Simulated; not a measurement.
# From PBE to G0W0: ZrBrN (layers cut from the bulk crystal), part 2 of 2

Wanted: the fundamental gap of ZrBrN (layers cut from the bulk crystal) with a many-body correction, and what it costs.

PBE, then G0W0 on it, plane waves, PAW. Known limits of the many-body steps: not at the basis limit; coarse mesh for a sheet; no spin-orbit coupling.

So far. Step 3 (The PBE band structure): The gap is indirect, with the least direct gap 0.49 eV higher.

### Step 4. G0W0 on the 6×6×1 mesh

Now the one-shot GW correction: screening in the RPA, then the self-energy of the levels asked for.

This step: G0W0 on PBE, plane waves, PAW.

The input, input.yaml:

```yaml
crystal:
  lattice:
    - [3.6347174563, 1.0e-10, 0.0]
    - [-1.8173587282, 3.1477576527, 0.0]
    - [0.0, 0.0, 55.8]
  atoms:
    - { symbol: Br, position: [0.6076301933, 0.3923698067, 0.3537581627] }
    - { symbol: Zr, position: [0.9409635267, 0.0590364733, 0.3893191764] }
    - { symbol: "N", position: [0.27429686, 0.72570314, 0.3970619438] }
    - { symbol: "N", position: [0.9409635267, 0.0590364733, 0.4281255947] }
    - { symbol: Zr, position: [0.27429686, 0.72570314, 0.4358653551] }
    - { symbol: Br, position: [0.6076301933, 0.3923698067, 0.471304334] }
    - { symbol: Br, position: [0.9409635267, 0.0590364733, 0.528695666] }
    - { symbol: Zr, position: [0.27429686, 0.72570314, 0.5641346449] }
    - { symbol: "N", position: [0.6076301933, 0.3923698067, 0.5718744053] }
    - { symbol: "N", position: [0.27429686, 0.72570314, 0.6029380562] }
    - { symbol: Zr, position: [0.6076301933, 0.3923698067, 0.6106808236] }
    - { symbol: Br, position: [0.9409635267, 0.0590364733, 0.6462418373] }
  periodic: [true, true, false]
kpoints:
  mp_grid: { grid: [6, 6, 1] }
hamiltonian:
  xc: pbe
scf:
  occupations: { method: fixed }
  convergence: { dr2_threshold: 1.0e-10 }
gw:
  n_empty_bands: 437
  ecut_chi: 45.0
  qp_bands: [v4, c4]
  qp_kpoints: band_edges
  screening: { model: contour_deformation }
```

Command:

```bash
$ dft run input.yaml --threads 4 --pin off --max-ram 17510MiB --backend cpu --events-out ev --progress --plain --runs-dir out
```

Numbers of over 12 decimals in the logs are rounded to 6 here.

The program printed:

```text
[...]
Crystal: 12 atoms, lattice volume = 638.420 Å³
Basis set: ecut = 420 eV, 12295 PW (Γ)
Bands: 60, of which v1, the nominal top of the filled ones, is band 48 counted from 1 (47 counted from 0)
Symmetry: 12 space group operations
[...]
k-points: 7 of 36
[...]
SCF iter   1: F=—  HF=-29423.832514 eV  |F-HF|=—  |Δ(HF+E_count)|=         —  Δρ=1.82e-3  dr2=3.94e-2  ethr=1.77e-3  ⟨swp⟩=7.1  Hψ=2083  notcnv=0  defer=64
[...]
SCF iter  12: F=-29423.841455 eV  HF=-29423.841455 eV  |F-HF|=4.07e-10  |Δ(HF+E_count)|=  8.73e-11  Δρ=3.75e-8  dr2=2.97e-11  ethr=1.00e-12  ⟨swp⟩=20.9  Hψ=2212  notcnv=0
SCF 1 converged in 12 iterations: F = -29423.841455 eV  dr2 = 2.97e-11
[...]
G₀W₀ screening: q 1/7
[... further progress lines ...]
SCF converged after 12 iterations
Free energy (F): -29423.841455 eV
[...]
Internal energy: -29423.841455 eV  (E = F + TS)
E sigma→0 (E₀):  -29423.841455 eV
Fermi energy:    -6.172582 eV
[...]
--- Band table (eV; the first three rows and the last of 7) ---
  k-point 0: bands = [... 44 lower, -6.7746, -6.7746, -6.3875, -6.1726, -3.5837, -3.5837, -3.5819, -3.5819, ... 8 higher]
  k-point 1: bands = [... 44 lower, -7.0348, -6.9793, -6.4425, -6.4037, -3.3982, -3.3886, -3.3076, -3.2579, ... 8 higher]
  k-point 2: bands = [... 44 lower, -7.3936, -7.3359, -6.9636, -6.8932, -3.1205, -3.0959, -2.8516, -2.7596, ... 8 higher]
  k-point 6: bands = [... 44 lower, -7.7347, -7.7347, -6.6588, -6.6588, -4.6132, -4.6132, -3.5064, -3.5064, ... 8 higher]
--- G₀W₀: contour deformation, 6 samples at zero and on the imaginary axis and 2 off it, 36 q-points, 437 empty bands' worth ---
  eigenvalues of the whole cell's RPA ε∞ on this k-mesh (on a slab, of 1 + 4πα/V) = 1.2746, 2.9421, 2.9421; static W/v taken at q = 0 is 0.452116
  gw.qp_kpoints: band_edges: 6 of 7 stored k-points solved, in 1 pass; an edge of the gap read off the rows below is read off those points alone
    valence top: of the k-points left out ik 4 came nearest to being solved in a further pass, in band 48 (counted from 1, as in the quasiparticle table): it holds the edge there only if its correction is more favourable than any solved in that band by at least 0.406 eV; those differ by 0.259 eV
    conduction bottom: of the k-points left out ik 4 came nearest to being solved in a further pass, in band 49 (counted from 1, as in the quasiparticle table): it holds the edge there only if its correction is more favourable than any solved in that band by at least 1.206 eV; those differ by 0.157 eV
    ik  band        ε_KS         Σx   Σc(E_QP)       V_xc       Z   E_QP_lin       E_QP  E_QP is
     0    45     -6.7746   -20.3520     2.7331   -17.0486  0.7799    -7.3501    -7.3449  root
     0    46     -6.7746   -20.3520     2.7331   -17.0486  0.7799    -7.3501    -7.3449  root
     0    47     -6.3875   -20.1545     2.8247   -17.3637  0.7658    -6.3535    -6.3535  root
     0    48     -6.1726   -20.3786     2.7709   -17.6490  0.7692    -6.1312    -6.1312  root
     0    49     -3.5837   -10.5522    -4.7763   -16.5289  0.7792    -2.3569    -2.3833  root
     0    50     -3.5837   -10.5522    -4.7763   -16.5289  0.7792    -2.3569    -2.3833  root
     0    51     -3.5819   -10.5535    -4.7759   -16.5296  0.7792    -2.3553    -2.3817  root
     0    52     -3.5819   -10.5535    -4.7759   -16.5296  0.7792    -2.3553    -2.3817  root
     1    45     -7.0348   -20.0995     2.7395   -16.7887  0.7751    -7.6117    -7.6061  root
     1    46     -6.9793   -20.1659     2.7370   -16.8805  0.7772    -7.5325    -7.5276  root
     1    47     -6.4425   -20.2551     2.7328   -17.4535  0.7685    -6.5114    -6.5113  root
     1    48     -6.4037   -20.2654     2.7180   -17.4906  0.7691    -6.4605    -6.4604  root
     1    49     -3.3982   -11.0229    -4.6556   -16.8792  0.7776    -2.1706    -2.1975  root
     1    50     -3.3886   -11.0457    -4.6538   -16.9009  0.7774    -2.1601    -2.1872  root
     1    51     -3.3076   -10.8577    -4.4051   -16.4317  0.7801    -2.1145    -2.1388  root
     1    52     -3.2579   -11.0257    -4.3954   -16.6060  0.7786    -2.0476    -2.0730  root
     2    45     -7.3936   -20.2046     2.9082   -16.9001  0.7665    -7.7927    -7.7899  root
     2    46     -7.3359   -20.2195     2.8821   -16.9384  0.7688    -7.7376    -7.7350  root
     2    47     -6.9636   -20.2662     2.9386   -17.2162  0.7637    -7.0752    -7.0749  root
     2    48     -6.8932   -20.4152     2.9599   -17.3619  0.7639    -6.9868    -6.9866  root
     2    49     -3.1205   -11.3149    -4.6826   -17.2286  0.7740    -1.8582    -1.8893  root
     2    50     -3.0959   -11.3743    -4.6879   -17.2977  0.7734    -1.8289    -1.8604  root
     2    51     -2.8516   -11.0804    -4.3454   -16.6193  0.7756    -1.6302    -1.6581  root
     2    52     -2.7596   -11.2732    -4.3704   -16.8625  0.7721    -1.5097    -1.5407  root
     3    45     -7.2576   -21.3484     3.2328   -18.2698  0.7554    -7.1038    -7.1034  root
     3    46     -7.2567   -21.3440     3.2287   -18.2691  0.7554    -7.1033    -7.1029  root
     3    47     -7.1656   -20.6721     3.1628   -17.4930  0.7570    -7.1819    -7.1819  root
     3    48     -7.0762   -20.7800     3.1354   -17.6381  0.7585    -7.0827    -7.0827  root
     3    49     -3.1357   -10.5621    -4.1343   -15.8014  0.7808    -2.0084    -2.0306  root
     3    50     -3.1174   -10.6668    -4.1256   -15.9077  0.7800    -1.9793    -2.0021  root
     3    51     -2.9442   -11.2886    -4.9081   -17.4653  0.7683    -1.6383    -1.6755  root
     3    52     -2.9294   -11.3162    -4.9158   -17.5031  0.7680    -1.6206    -1.6583  root
     5    45     -7.4115   -20.5417     3.1435   -17.3377  0.7558    -7.4720    -7.4720  root
     5    46     -7.3361   -20.6625     3.1162   -17.5011  0.7576    -7.3814    -7.3813  root
     5    47     -6.9687   -21.1580     3.1673   -18.0638  0.7596    -6.8958    -6.8957  root
     5    48     -6.9232   -21.1291     3.1375   -18.0421  0.7608    -6.8727    -6.8726  root
     5    49     -3.9106   -11.0797    -4.0356   -16.2621  0.7840    -2.7428    -2.7638  root
     5    50     -3.8956   -11.1199    -4.0532   -16.3270  0.7834    -2.7202    -2.7417  root
     5    51     -2.9719   -10.7818    -4.5751   -16.5281  0.7762    -1.7738    -1.8006  root
     5    52     -2.9245   -10.8249    -4.6612   -16.6719  0.7741    -1.7101    -1.7387  root
     6    45     -7.7347   -20.3717     3.2209   -16.9425  0.7554    -7.9437    -7.9429  root
     6    46     -7.7347   -20.3717     3.2209   -16.9425  0.7554    -7.9437    -7.9429  root
     6    47     -6.6588   -21.5295     3.2248   -18.4702  0.7612    -6.4937    -6.4933  root
     6    48     -6.6588   -21.5295     3.2248   -18.4702  0.7612    -6.4937    -6.4933  root
     6    49     -4.6132   -11.3109    -3.6645   -16.0492  0.7906    -3.5237    -3.5395  root
     6    50     -4.6132   -11.3109    -3.6645   -16.0492  0.7906    -3.5237    -3.5395  root
     6    51     -3.5064   -10.4854    -4.5277   -16.1379  0.7832    -2.3591    -2.3817  root
     6    52     -3.5064   -10.4854    -4.5277   -16.1379  0.7832    -2.3591    -2.3817  root
```

The job ended after 7.3 min (4 threads of Arm Neoverse V1, shared host; peak memory 4.6 GiB).

Numbers from this step:

* bands summed: 485
* plane waves in the screening matrix: 355
* q-points in the mesh: 36
* G0W0 gap on the mesh: 2.592 eV
* k of the valence top: 0, 0, 0
* k of the conduction bottom: 0.3333, 0.3333, 0
* starting gap on the mesh: 1.559 eV
* Z at the valence top: 0.7692
* Z at the conduction bottom: 0.7906
* least direct G0W0 gap on the computed points: 2.954 eV

The gap on the mesh goes from 1.56 eV to 2.59 eV, a correction of +1.03 eV. Between the two edge states, bare exchange in place of the xc potential would open the gap by 7.47 eV, and correlation takes back 6.44 eV.

Limits: finite bands, cutoff and mesh; coarse mesh for a sheet; no spin-orbit coupling. v1 is the top filled band, c1 the lowest empty one. Levels before and after the correction, in eV, zero at the valence-band top of each column:

|  | conduction bottom | valence top |
| --- | --- | --- |
| Kohn-Sham | 1.56 | 0.00 |
| G0W0 | 2.59 | 0.00 |

|  | level | occupation | energy (eV) |
| --- | --- | --- | --- |
| Kohn-Sham | Γ v3 | 2 | -0.602 |
| Kohn-Sham | Γ v2 | 2 | -0.215 |
| Kohn-Sham | Γ v1 | 2 | 0.000 |
| Kohn-Sham | Γ c1-c3 | 0 | 2.589 |
| Kohn-Sham | (0.333 0.333 0) v3 | 2 | -1.562 |
| Kohn-Sham | (0.333 0.333 0) v2-v1 | 2 | -0.486 |
| Kohn-Sham | (0.333 0.333 0) c1-c2 | 0 | 1.559 |
| Kohn-Sham | (0.333 0.333 0) c3 | 0 | 2.666 |
| G0W0 | Γ v3 | 2 | -1.214 |
| G0W0 | Γ v2 | 2 | -0.222 |
| G0W0 | Γ v1 | 2 | 0.000 |
| G0W0 | Γ c1-c3 | 0 | 3.748 |
| G0W0 | (0.333 0.333 0) v3 | 2 | -1.812 |
| G0W0 | (0.333 0.333 0) v2-v1 | 2 | -0.362 |
| G0W0 | (0.333 0.333 0) c1-c2 | 0 | 2.592 |
| G0W0 | (0.333 0.333 0) c3 | 0 | 3.749 |

How the two edges are built up, in eV (the quasiparticle level is the starting level plus Σx plus Σc less Vxc):

| run | edge | start | Σx | Σc | Vxc | Z | QP |
| --- | --- | --- | --- | --- | --- | --- | --- |
| G0W0 | valence top | -6.17 | -20.38 | 2.77 | -17.65 | 0.77 | -6.13 |
| G0W0 | conduction bottom | -4.61 | -11.31 | -3.66 | -16.05 | 0.79 | -3.54 |

### Step 5. What spin-orbit coupling does to the gap

Spin-orbit coupling can split or shift the edges; a non-collinear run measures by how much.

This step: DFT, PBE with spin-orbit coupling, plane waves, PAW.

input.yaml, as its differences from that of step 4:

```diff
@@ -21,2 +21,5 @@
   mp_grid: { grid: [6, 6, 1] }
+  band_path:
+    path: [[0.0, 0.0, 0.0], [0.5, 0.0, 0.0], [0.3333333333, 0.3333333333, 0.0]]
+    npoints: 1
 hamiltonian:
@@ -25,8 +28,9 @@
   occupations: { method: fixed }
-  convergence: { dr2_threshold: 1.0e-10 }
-gw:
-  n_empty_bands: 437
-  ecut_chi: 45.0
-  qp_bands: [v4, c4]
-  qp_kpoints: band_edges
-  screening: { model: contour_deformation }
+  n_extra_bands: 16
+magnetization:
+  noncollinear: true
+  spin_orbit: true
+output:
+  eigenvalues: true
+  forces: true
+  stress: true
```

The program printed:

```text
[...]
non-collinear run that drives no moment, with spin-orbit: no starting moment large enough to seed its density (crystal.atoms[].spin), no starting occupations that ask for one, no magnetisation constraint and no magnetic field, so the semilocal B_xc is pinned to zero
Crystal: 12 atoms, lattice volume = 638.420 Å³
Basis set: ecut = 420 eV, 12295 PW (Γ), exchange–correlation on 50×50×750 points (8 copies of the dense FFT grid, shifted against one another)
Bands: 112, of which v1, the nominal top of the filled ones, is band 96 counted from 1 (95 counted from 0)
Symmetry: 12 space group operations + 12 with time reversal
[...]
k-points: 7 of 36
Projection manifold: j_resolved (fully-relativistic pseudo-atomic orbitals)
[...]
SCF iter   1: F=—  HF=-29443.644542 eV  |F-HF|=—  |Δ(HF+E_count)|=         —  Δρ=7.98e-2  dr2=6.16e1  dr2_m=0.00e0 (ungated)  ethr=3.10e-3  |M|=0.00e0 ∫|m|=0.00e0 μB  |m|>n=0.0e0 m-floor=0.0e0 τ_xc=0.0e0  β_m=0.30  ⟨swp⟩=7.0  Hψ=2290  notcnv=0  defer=76
[...]
spin=Noncollinear: Resta preconditioning applied to the charge; magnetization (m_x, m_y, m_z) channels mix plain (no charge-response kernel on spin).
SCF iter   2: F=—  HF=-29429.413461 eV  |F-HF|=—  |Δ(HF+E_count)|=    1.42e1  Δρ=2.15e-2  dr2=3.73e0  dr2_m=0.00e0 (ungated)  ethr=3.10e-3  |M|=0.00e0 ∫|m|=0.00e0 μB  |m|>n=0.0e0 m-floor=0.0e0 τ_xc=0.0e0  β_m=0.34  ⟨swp⟩=5.4  Hψ=1238  notcnv=0  defer=80
[...]
site 10: m = (+0.0000, +0.0000, +0.0000) μB, |m| = 0.0000 μB  (R = 0.88 Å)
  site 11: m = (+0.0000, +0.0000, +0.0000) μB, |m| = 0.0000 μB  (R = 1.19 Å)
Free energy (F): -29428.695125 eV
[...]
Internal energy: -29428.695125 eV  (E = F + TS)
E sigma→0 (E₀):  -29428.695125 eV
Fermi energy:    -6.149818 eV
[...]
--- Forces (eV/Å), atoms counted from 1 ---
  atom   1  Br    -0.00000000    -0.00000000    -0.12521489
  atom   2  Zr    -0.00000000    -0.00000000    -0.08560601
  atom   3  N      0.00000000     0.00000000    -0.02139218
  atom   4  N     -0.00000000    -0.00000000     0.01276686
  atom   5  Zr     0.00000000     0.00000000     0.02994052
  atom   6  Br     0.00000000     0.00000000     0.03406880
  atom   7  Br    -0.00000000    -0.00000000    -0.03406880
  atom   8  Zr    -0.00000000    -0.00000000    -0.02994052
  atom   9  N      0.00000000     0.00000000    -0.01276686
  atom  10  N     -0.00000000    -0.00000000     0.02139218
  atom  11  Zr     0.00000000     0.00000000     0.08560601
  atom  12  Br     0.00000000     0.00000000     0.12521489
  max |Σ_I F_I| component: 2.78e-17 eV/Å
--- 2D stress c σ (N/m, compression-positive) ---
        5.143953       0.000000       0.000000
        0.000000       5.143953       0.000000
        0.000000       0.000000       0.000000
  P = ½ c Tr σ = 5.1440 N/m
--- Band table (eV; the first three rows and the last of 7) ---
  k-point 0: bands = [... 92 lower, -6.3674, -6.3674, -6.1498, -6.1498, -3.5900, -3.5900, -3.5882, -3.5882, ... 12 higher]
  k-point 1: bands = [... 92 lower, -6.4203, -6.4203, -6.3813, -6.3813, -3.3929, -3.3929, -3.3833, -3.3833, ... 12 higher]
  k-point 2: bands = [... 92 lower, -6.9382, -6.9382, -6.8725, -6.8725, -3.1166, -3.1166, -3.0923, -3.0923, ... 12 higher]
  k-point 6: bands = [... 92 lower, -6.6530, -6.6530, -6.6528, -6.6528, -4.6089, -4.6089, -4.6084, -4.6084, ... 12 higher]
[key lines of the parts left out:]
SCF converged after 12 iterations
Magnetization: |M| = 0.0000 μB,  M = (+0.0000, +0.0000, +0.0000) μB
```

The job ended after 90 s (4 threads; peak memory 4.3 GiB; 5.9 min of CPU time).

This step gave:

- gap: 1.541 eV
- valence top at: Γ
- conduction bottom at: K
- least direct gap: 2.044 eV
- cell height: 55.80 Å
- thickness between outer atoms: 16.32 Å
- ionisation potential (top face): 6.150 eV
- electron affinity (top face): 4.609 eV

The gap stands −0.02 eV against PBE.

With spin-orbit coupling the PBE gap goes from 1.559 eV to 1.541 eV, a change of −0.018 eV, read at the same corners and edge points and on the mesh. Added to the G0W0 gap, 2.592 eV, it gives 2.573 eV.

### Step 6. Summary of results

```yaml
pbe_gap: 1.56 eV, indirect
g0w0_gap_on_the_mesh: 2.59 eV, from k = Γ to k = (0.333, 0.333, 0.000)
with_the_spin_orbit_change: 2.57 eV
gw_settings: 6×6×1 mesh, 437 empty bands, screening to 45 eV
known_limits: not at the basis limit; coarse mesh for a sheet
```

**Reading.** The correction moves the gap on the mesh from 1.56 eV to 2.59 eV (+1.03 eV): the valence edge shifts by +0.04 eV and the conduction edge by +1.07 eV on the run's own scale; in a sheet such absolute shifts are far from their band limit. Z is 0.77 and 0.79 at the edges, as usual for well-defined quasiparticles. The GW step took 7.3 min, about 28 times the 16 s of the PBE step. The run is at finite bands, cutoff and mesh; with a second rung (229 bands and 25 eV gave 2.76 eV, 485 bands and 45 eV 2.59 eV), a line in one over the bands estimates the limit at 2.44 eV on this mesh. The mesh in the plane is coarse for a sheet; gap and any exciton binding can still move on denser ones.

[Paths, hosts, dates, memory and timing lines, banners, echoed tables and standing remarks are left out of the program output.]

[Logs are printed without paths, hosts, clocks, repeated set-up lines and the standing remarks that a program may print on its own settings, such as how far it seeks lower states.]

[Runs of the session that timed out or met a known fault of the program may be left out.]

[Cells called generated may have been cut or substituted from an entry of the Crystallography Open Database or the Materials Project.]

[Hosts, paths, dates, database ids (printed as entryN), source tags and the programs' standing remarks are cut or masked in the printed files.]
